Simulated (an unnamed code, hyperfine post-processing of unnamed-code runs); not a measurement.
# A contact shift by hand: 19F in ZrVF6

A spin-polarised calculation (DFT, PBEsol+U, plane-wave PAW, default files (PAW set soft_2), collinear spin, scalar-relativistic; the unnamed code) with all V moments parallel (S = 1.5 each) puts a spin density ρ↑ − ρ↓ of -0.1024 e/Å³, counted along the moments, at one F nucleus (bonded to 1 V at 2.06 Å). Take g = 2, spin-only moments and Θ = 0 K (a pure Curie law); γ/2π of 19F is 40.0776 MHz/T.

**Task.** Find the contact field, the hyperfine constant and the contact shift at 298 K and 400 K, supposing that the crystal is a paramagnet with these local moments at both.

1. A spin density ρ_s carries a moment density μB ρ_s, and the contact field is B_c = (2μ₀/3) μB ρ_s. For 1 e/Å³ that is 7.769 T, so B_c = -0.7955 T.

2. With H = A S·I summed over the ions, A = γB_c/(2πS) = 40.0776 × −0.7955 / 1.5 = -21.3 MHz.

3. In a field B0 the paramagnet reaches only a fraction of saturation, M/M_sat = g μB (S + 1) B0 / [3 k_B (T − Θ)]. At 298 K this is 3.7568e-03 per tesla, or 3.53 % at 9.4 T.

4. The shift is that fraction of B_c over B0, so B0 drops out: δ = -0.7955 × 3.7568e-03 × 10⁶ = -2990 ppm at 298 K.

5. At 400 K it scales by (298 − Θ)/(400 − Θ) = 0.745, to -2230 ppm.

6. The sign says that the spin at the nucleus is opposite to the V moments. Over this level and the 2 others of the session's ladder with the same moment and an open gap (any hybrids aside), the field runs from -1.04 to -0.795 T. The flip reverses only 6 of the 12 nearest couplings; if all are alike and farther ones are small, Θ would be near -45 K, and at 298 K every shift would be 0.87 times the value at Θ = 0. Orbital and pseudocontact parts are not included.

The run (unnamed code, SCF and fields at the nuclei, PBEsol+U, spin-polarised, ZrVF6, 16 atoms, k-mesh 5×5×5, cutoff 420 eV) took 39 s on 4 threads of Arm Neoverse N1, shared host.

[Hosts, paths, dates, database ids (printed as entryN), source tags and the programs' standing remarks are cut or masked in the printed files.]
